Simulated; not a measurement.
# YScO3 (Pnma): the host for defect calculations, part 2 of 4

Aim: the runs on the perfect crystal YScO3 (Pnma) that a defect calculation needs first.

Plane-wave PAW DFT, PBEsol; relaxation of the host's cell and atoms; PAW set soft_1 (the session's first sound run).

So far: Starting point; Host cell relaxation. The relaxed cell has a, b, c = 5.683, 7.870, 5.390 Å (conventional setting).

## (3) Dielectric tensors of the host

The response to a uniform electric field gives the electronic dielectric tensor.

This step: plane-wave PAW DFPT, PBEsol; dielectric tensors, Born charges and zone-centre modes of the host; PAW set soft_1.

The input, eps/input.yaml:

```yaml
crystal:
  lattice:
    - [5.6834706614, 0.0, 0.0]
    - [0.0, 7.8699540572, 0.0]
    - [0.0, 0.0, 5.3903952023]
  atoms:
    - { symbol: "Y", position: [0.9364607906, 0.75, 0.9795307335] }
    - { symbol: "Y", position: [0.5635392094, 0.25, 0.4795307335] }
    - { symbol: "Y", position: [0.4364607906, 0.75, 0.5204692665] }
    - { symbol: "Y", position: [0.0635392094, 0.25, 0.0204692665] }
    - { symbol: Sc, position: [0.0, 0.0, 0.5] }
    - { symbol: Sc, position: [0.5, 0.5, 0.0] }
    - { symbol: Sc, position: [0.5, 0.0, 0.0] }
    - { symbol: Sc, position: [0.0, 0.5, 0.5] }
    - { symbol: O, position: [0.9429747026, 0.25, 0.6302559343] }
    - { symbol: O, position: [0.8057188038, 0.4316185304, 0.1914405037] }
    - { symbol: O, position: [0.8057188038, 0.0683814696, 0.1914405037] }
    - { symbol: O, position: [0.6942811962, 0.5683814696, 0.6914405037] }
    - { symbol: O, position: [0.6942811962, 0.9316185304, 0.6914405037] }
    - { symbol: O, position: [0.5570252974, 0.75, 0.1302559343] }
    - { symbol: O, position: [0.4429747026, 0.25, 0.8697440657] }
    - { symbol: O, position: [0.3057188038, 0.4316185304, 0.3085594963] }
    - { symbol: O, position: [0.3057188038, 0.0683814696, 0.3085594963] }
    - { symbol: O, position: [0.1942811962, 0.5683814696, 0.8085594963] }
    - { symbol: O, position: [0.1942811962, 0.9316185304, 0.8085594963] }
    - { symbol: O, position: [0.0570252974, 0.75, 0.3697440657] }
basis:
  ecutwfc: 420
hamiltonian:
  xc: pbesol
  pseudopotentials: { kind: paw, paw: { folder: soft_1 }, xc_functional: pbe }
kpoints:
  mp_grid: { grid: [4, 3, 5] }
scf:
  occupations: { method: fixed }
  max_iter: 100
phonons:
  method: dfpt
  dielectric: true
  rigid_motions: translations
```

Command:

```sh
$ dft run input.yaml --threads 4 --pin off --max-ram 15073MiB --backend cpu --events-out ev --progress --plain --runs-dir out
```

Numbers of over 12 decimals in the logs are rounded to 6 here.

The program printed:

```text
[...]
Crystal: 20 atoms, lattice volume = 241.105 Å³
Basis set: ecut = 420 eV, 4711 PW (Γ), exchange–correlation on 80×108×80 points (8 copies of the dense FFT grid, shifted against one another)
Bands: 100, of which v1, the nominal top of the filled ones, is band 80 counted from 1 (79 counted from 0)
Symmetry: 8 space group operations
k-points: 31 of 60 (irreducible under 1 space group operation, time reversal used)
[...]
SCF iter   1: F=—  HF=-30398.390537 eV  |F-HF|=—  |Δ(HF+E_count)|=         —  Δρ=5.09e-2  dr2=4.93e0  ethr=3.10e-3  ⟨swp⟩=3.2  Hψ=10207  notcnv=0  defer=482
[...]
SCF iter  11: F=-30398.027008 eV  HF=-30398.027008 eV  |F-HF|=1.46e-11  |Δ(HF+E_count)|=  3.93e-10  Δρ=9.72e-8  dr2=2.18e-11  ethr=1.00e-12  ⟨swp⟩=16.6  Hψ=20056  notcnv=0
SCF 1 converged in 11 iterations: F = -30398.027008 eV  dr2 = 2.18e-11
[...]
NSCF: frozen V_eff on 6 k-points
[...]
DFPT response loops at q = (0, 0, 0) (fractional): preconditioner auto → Resta (q_TF=auto, 2.548 Å⁻¹)  ε∞=3.6 (no band partly filled); β = 1.00, the filter's whole step (`scf.mixing.beta` (0.50) is not read by the response loops at its default; [...]
DFPT response loops at Γ: preconditioner auto → Resta (q_TF=auto, 2.548 Å⁻¹)  ε∞=3.6 (no band partly filled); β = 1.00, the filter's whole step (`scf.mixing.beta` (0.50) is not read by the response loops at its default; [...]
── the response to a field inside a basis, on 6×4×6 k-points: an SCF that follows is theirs, and a resumed run solves both again ──
Bands: 81, of which v1, the nominal top of the filled ones, is band 80 counted from 1 (79 counted from 0)
k-points: 18 of 144
[...]
Eigensolver: Dense (18 Hₖ)
SCF iter   1: F=—  HF=-30397.653332 eV  |F-HF|=—  |Δ(HF+E_count)|=         —  Δρ=5.70e-4  dr2=2.31e-4  ethr=1.00e-1
[...]
SCF iter   5: F=-30397.653401 eV  HF=-30397.653401 eV  |F-HF|=5.68e-9  |Δ(HF+E_count)|=   2.25e-7  Δρ=3.55e-6  dr2=2.45e-8  ethr=2.00e-10
SCF 1 converged in 5 iterations: F = -30397.653401 eV  dr2 = 2.45e-8
[...]
SCF converged after 11 iterations
Free energy (F): -30398.027008 eV
[...]
Internal energy: -30398.027008 eV  (E = F + TS)
E sigma→0 (E₀):  -30398.027008 eV
Fermi energy:    9.521087 eV
[...]
--- Band table (eV; the first three rows and the last of 31) ---
[...]
[... further k-points left out ...]
--- Phonons (Γ-DFPT): 12 representative perturbations + reference (Σ response iterations 73) ---
  k mesh reduced under 1 symmetry operation, with k and −k counted as one. Each operation leaves every solved perturbation unchanged. A smaller set is not considered because the run solves the response to a homogeneous field
  ASR residual: 4.552e-5 → 0.000e0 eV/Å²; symmetrization residual: 2.514e-6 eV/Å²
  ASR residual per site (eV/Å²): 1.02e-5 1.02e-5 1.02e-5 1.02e-5 1.63e-5 1.63e-5 1.63e-5 1.63e-5 1.44e-5 4.55e-5 4.55e-5 4.55e-5 4.55e-5 1.44e-5 1.44e-5 4.55e-5 4.55e-5 4.55e-5 4.55e-5 1.44e-5
  Γ frequencies (cm⁻¹): 0.00 0.00 0.00 91.94 115.99 118.73 126.37 133.87 136.84 144.32 149.29 153.04 168.80 184.71 191.40 206.95 214.22 216.30 229.70 241.66 243.16 265.76 277.56 283.46 286.85 298.66 301.94 307.82 317.32 327.88 334.31 338.89 345.97 347.00 [...]
  ε∞ (high-frequency dielectric tensor):
        4.843646     0.000000     0.000000
        0.000000     4.586972     0.000000
        0.000000     0.000000     4.845147
  ε⁰ (static dielectric tensor: ions relaxed, cell fixed):
       22.166573     0.000000     0.000000
        0.000000    34.230407    -0.000000
        0.000000    -0.000000    25.601047
  ε⁰ − ε∞ (ionic part):
       17.322926     0.000000     0.000000
        0.000000    29.643435    -0.000000
        0.000000    -0.000000    20.755901
  softest optical mode at Γ: 91.94 cm⁻¹; the repairs (sum rule, projections) moved no ω² at Γ by more than (1.85 cm⁻¹)²
  Born effective charges Z* (e; rows j = field, columns β = displacement):
    site 0:
         3.97040   -0.00000   -0.12147
        -0.00000    3.43365    0.00000
        -0.23314    0.00000    3.98713
    site 1:
         3.97040   -0.00000    0.12147
         0.00000    3.43365    0.00000
         0.23314    0.00000    3.98713
    site 2:
         3.97040   -0.00000    0.12147
         0.00000    3.43365    0.00000
         0.23314    0.00000    3.98713
    site 3:
         3.97040   -0.00000   -0.12147
         0.00000    3.43365    0.00000
        -0.23314    0.00000    3.98713
    site 4:
         4.11426   -0.11477   -0.08852
        -0.15035    3.89767   -0.06857
        -0.19645   -0.24924    4.03842
    site 5:
         4.11426    0.11477    0.08852
         0.15035    3.89767   -0.06857
         0.19645   -0.24924    4.03842
    site 6:
         4.11426   -0.11477    0.08852
        -0.15035    3.89767    0.06857
         0.19645    0.24924    4.03842
    site 7:
         4.11426    0.11477   -0.08852
         0.15035    3.89767    0.06857
        -0.19645    0.24924    4.03842
    site 8:
        -2.19195   -0.00000   -0.45437
         0.00000   -3.01952   -0.00000
        -0.40645    0.00000   -2.63845
    site 9:
        -2.94635    0.21580   -0.45210
         0.23284   -2.15590   -0.03871
        -0.42368    0.00043   -2.69355
    site 10:
        -2.94635   -0.21580   -0.45210
[...]
site 11:
[...]
site 12:
[...]
site 13:
[...]
site 14:
[...]
site 15:
[...]
site 16:
[...]
site 17:
[...]
site 18:
[...]
site 19:
[...]
Z* charge neutrality: 7.323e-3 e pre-enforcement
  solved inside a basis spanned on kpoints, on 6×4×6 k-points, taken by the longest dipole's decay: ε∞ is read to err by 2.3e-2, Z* by 6.9e-2 e (field_mesh: kpoints solves on kpoints); Z* is corrected for what the basis lacks
  optical modes at Γ without the LO–TO term, one row a degenerate level:
      ω (cm⁻¹)  modes    IR ((D/Å)²/amu)
[...]
optical modes at Γ + LO–TO along q̂ = [1.0000, 0.0000, 0.0000]:
      ω (cm⁻¹)  modes    IR ((D/Å)²/amu)
[...]
optical modes at Γ + LO–TO along q̂ = [0.0000, 1.0000, 0.0000]:
      ω (cm⁻¹)  modes    IR ((D/Å)²/amu)
[...]
optical modes at Γ + LO–TO along q̂ = [0.0000, 0.0000, 1.0000]:
      ω (cm⁻¹)  modes    IR ((D/Å)²/amu)
[...]
489.72      1             0.0000
        492.21      1            18.2073
        494.54      1             0.1396
        500.43      1             0.0000
        505.22      1             0.0000
        512.09      1             7.7606
        531.27      1             0.0000
        548.94      1             3.6661
        599.57      1             0.0000
        655.30      1             0.0000
        658.06      1             0.0000
        682.91      1           164.1345
```

Elapsed: 11 min, on 4 threads of Arm Neoverse V2, shared host; peak memory 7.8 GiB; 42 min of CPU time.

Electronic dielectric tensor:

```
4.84 0.00 0.00
0.00 4.59 0.00
0.00 0.00 4.85
```

Static dielectric tensor:

```
22.17  0.00  0.00
 0.00 34.23  0.00
 0.00  0.00 25.60
```

The principal values of the electronic dielectric tensor are 4.59, 4.84 and 4.85. The principal values of the static dielectric tensor are 22.17, 25.60 and 34.23.

## (4) Primitive cell on a dense mesh

A dense mesh gives the host's converged energy, against which the supercell's sampling is tested.

This step: plane-wave PAW DFT, PBEsol; single point of the host's primitive cell on a dense mesh; PAW set soft_1.

dense/input.yaml, as its differences from eps/input.yaml of step 3:

```diff
@@ -28,2 +28,3 @@
   ecutwfc: 420
+  xc_grid: 2
 hamiltonian:
@@ -32,9 +33,5 @@
 kpoints:
-  mp_grid: { grid: [4, 3, 5] }
+  mp_grid: { grid: [5, 4, 5] }
 scf:
-  occupations: { method: fixed }
-  max_iter: 100
-phonons:
-  method: dfpt
-  dielectric: true
-  rigid_motions: translations
+  occupations: { method: fermi_dirac, width: 0.01 }
+  max_iter: 80
```

The program printed:

```text
[...]
Crystal: 20 atoms, lattice volume = 241.105 Å³
Basis set: ecut = 420 eV, 4711 PW (Γ), exchange–correlation on 80×108×80 points (8 copies of the dense FFT grid, shifted against one another)
Bands: 100, of which v1, the nominal top of the filled ones, is band 80 counted from 1 (79 counted from 0)
Symmetry: 8 space group operations
[...]
k-points: 27 of 100
[...]
SCF iter   1: F=—  HF=-30398.390575 eV  |F-HF|=—  |Δ(HF+E_count)|=         —  Δρ=5.09e-2  dr2=4.93e0  ethr=3.10e-3  ⟨swp⟩=4.9  Hψ=9932  notcnv=0  defer=160
[...]
SCF iter   9: F=-30398.027108 eV  HF=-30398.027108 eV  |F-HF|=9.80e-9  |Δ(HF+E_count)|=   5.35e-7  Δρ=3.24e-6  dr2=3.11e-8  ethr=1.51e-10  ⟨swp⟩=2.7  Hψ=4890  notcnv=0
SCF 1 converged in 9 iterations: F = -30398.027108 eV  dr2 = 3.11e-8
[...]
SCF converged after 9 iterations
Free energy (F): -30398.027108 eV
[...]
Internal energy: -30398.027108 eV  (E = F + TS)
E sigma→0 (E₀):  -30398.027108 eV
Fermi energy:    11.776734 eV
[...]
```

It took 9.1 s on 4 threads; peak memory 1.1 GiB.

## (5) Self-consistent run

This step: plane-wave PAW DFT, PBEsol; single point of the defect-free supercell, a test of its k-points; PAW set soft_1.

System of this step: YScO3 (Pnma). Symmetry: Pnma, No. 62, orthorhombic system. Conventional cell: a = 5.683 Å, b = 7.870 Å, c = 5.390 Å, α = 90.00°, β = 90.00°, γ = 90.00°. Y has 8 O at 2.21 to 2.85 Å nearest. Nearest to Sc lie 6 O at 2.07 to 2.11 Å. Nearest to O lie 2 Sc at 2.11 Å and 2 Y at 2.21 to 2.30 Å. Nearest to O lie 2 Sc at 2.07 to 2.09 Å and 3 Y at 2.24 to 2.85 Å. Farther neighbours and most contacts between anions are not listed.

The input, pristine.sampling/input.yaml:

```yaml
crystal:
  lattice:
    - [0.0, 7.8699540572, 5.3903952023]
    - [5.6834706614, 0.0, 5.3903952023]
    - [5.6834706614, 7.8699540572, 0.0]
  atoms:
    - { symbol: "Y", position: [0.3965349714, 0.5829957621, 0.3534650286] }
    - { symbol: "Y", position: [0.8965349714, 0.0829957621, 0.8534650286] }
    - { symbol: "Y", position: [0.0829957621, 0.3965349714, 0.1670042379] }
    - { symbol: "Y", position: [0.5829957621, 0.8965349714, 0.6670042379] }
    - { symbol: "Y", position: [0.4170042379, 0.1034650286, 0.3329957621] }
    - { symbol: "Y", position: [0.9170042379, 0.6034650286, 0.8329957621] }
    - { symbol: "Y", position: [0.1034650286, 0.9170042379, 0.1465349714] }
    - { symbol: "Y", position: [0.6034650286, 0.4170042379, 0.6465349714] }
    - { symbol: Sc, position: [0.25, 0.25, 0.75] }
    - { symbol: Sc, position: [0.75, 0.75, 0.25] }
    - { symbol: Sc, position: [0.0, 0.0, 0.5] }
    - { symbol: Sc, position: [0.5, 0.5, 0.0] }
    - { symbol: Sc, position: [0.25, 0.75, 0.75] }
    - { symbol: Sc, position: [0.75, 0.25, 0.25] }
    - { symbol: Sc, position: [0.0, 0.5, 0.5] }
    - { symbol: Sc, position: [0.5, 0.0, 0.0] }
    - { symbol: O, position: [0.4686406158, 0.1616153185, 0.7813593842] }
    - { symbol: O, position: [0.9686406158, 0.6616153185, 0.2813593842] }
    - { symbol: O, position: [0.4086701151, 0.7827703886, 0.0229484152] }
    - { symbol: O, position: [0.9086701151, 0.2827703886, 0.5229484152] }
    - { symbol: O, position: [0.2270515848, 0.9643889189, 0.8413298849] }
    - { symbol: O, position: [0.7270515848, 0.4643889189, 0.3413298849] }
    - { symbol: O, position: [0.2827703886, 0.4086701151, 0.2856110811] }
    - { symbol: O, position: [0.7827703886, 0.9086701151, 0.7856110811] }
    - { symbol: O, position: [0.4643889189, 0.2270515848, 0.4672296114] }
    - { symbol: O, position: [0.9643889189, 0.7270515848, 0.9672296114] }
    - { symbol: O, position: [0.1616153185, 0.9686406158, 0.5883846815] }
    - { symbol: O, position: [0.6616153185, 0.4686406158, 0.0883846815] }
    - { symbol: O, position: [0.3383846815, 0.5313593842, 0.9116153185] }
    - { symbol: O, position: [0.8383846815, 0.0313593842, 0.4116153185] }
    - { symbol: O, position: [0.2172296114, 0.0913298849, 0.2143889189] }
    - { symbol: O, position: [0.7172296114, 0.5913298849, 0.7143889189] }
    - { symbol: O, position: [0.0356110811, 0.2729484152, 0.0327703886] }
    - { symbol: O, position: [0.5356110811, 0.7729484152, 0.5327703886] }
    - { symbol: O, position: [0.0913298849, 0.7172296114, 0.4770515848] }
    - { symbol: O, position: [0.5913298849, 0.2172296114, 0.9770515848] }
    - { symbol: O, position: [0.2729484152, 0.5356110811, 0.6586701151] }
    - { symbol: O, position: [0.7729484152, 0.0356110811, 0.1586701151] }
    - { symbol: O, position: [0.0313593842, 0.3383846815, 0.7186406158] }
    - { symbol: O, position: [0.5313593842, 0.8383846815, 0.2186406158] }
basis:
  ecutwfc: 420
  xc_grid: 2
hamiltonian:
  xc: pbesol
  pseudopotentials: { kind: paw, paw: { folder: soft_1 }, xc_functional: pbe }
kpoints:
  mp_grid: { grid: [1, 1, 1], shift: [0.25, 0.25, 0.25] }
scf:
  occupations: { method: fermi_dirac, width: 0.01 }
  max_iter: 80
```

The program printed:

```text
[...]
Crystal: 40 atoms, lattice volume = 482.210 Å³
Basis set: ecut = 420 eV, 9391 PW (Γ), exchange–correlation on 128×108×144 points (8 copies of the dense FFT grid, shifted against one another)
Bands: 200, of which v1, the nominal top of the filled ones, is band 160 counted from 1 (159 counted from 0)
Symmetry: 4 space group operations
k-points: 1
[...]
SCF iter   1: F=—  HF=-60796.307168 eV  |F-HF|=—  |Δ(HF+E_count)|=         —  Δρ=5.05e-2  dr2=9.62e0  ethr=3.10e-3  ⟨swp⟩=5.0  Hψ=731  notcnv=0  defer=18
[...]
SCF iter  10: F=-60795.649827 eV  HF=-60795.649827 eV  |F-HF|=2.73e-9  |Δ(HF+E_count)|=   3.24e-7  Δρ=3.63e-6  dr2=5.22e-8  ethr=1.51e-10  ⟨swp⟩=1.0  Hψ=454  notcnv=0
SCF 1 converged in 10 iterations: F = -60795.649827 eV  dr2 = 5.22e-8
[...]
SCF converged after 10 iterations
Free energy (F): -60795.649827 eV
[...]
Internal energy: -60795.649827 eV  (E = F + TS)
E sigma→0 (E₀):  -60795.649827 eV
Fermi energy:    11.747176 eV
[...]
```

Wall time 2.8 s (4 threads); peak memory 0.86 GiB.

This step gave:

- energy over dense mesh: 0.01011 eV/atom

(Continued in part 3 of 4.)

[Logs are printed without paths, hosts, clocks, repeated set-up lines and the standing remarks that a program may print on its own settings, such as how far it seeks lower states.]

[Hosts, paths, dates, database ids (printed as entryN), source tags and the programs' standing remarks are cut or masked in the printed files.]

[Runs of the host that timed out are not shown.]

[For some hosts the program warned that the k-mesh of the response run may be too coarse for force constants and the static dielectric constant; such warnings are not always shown.]
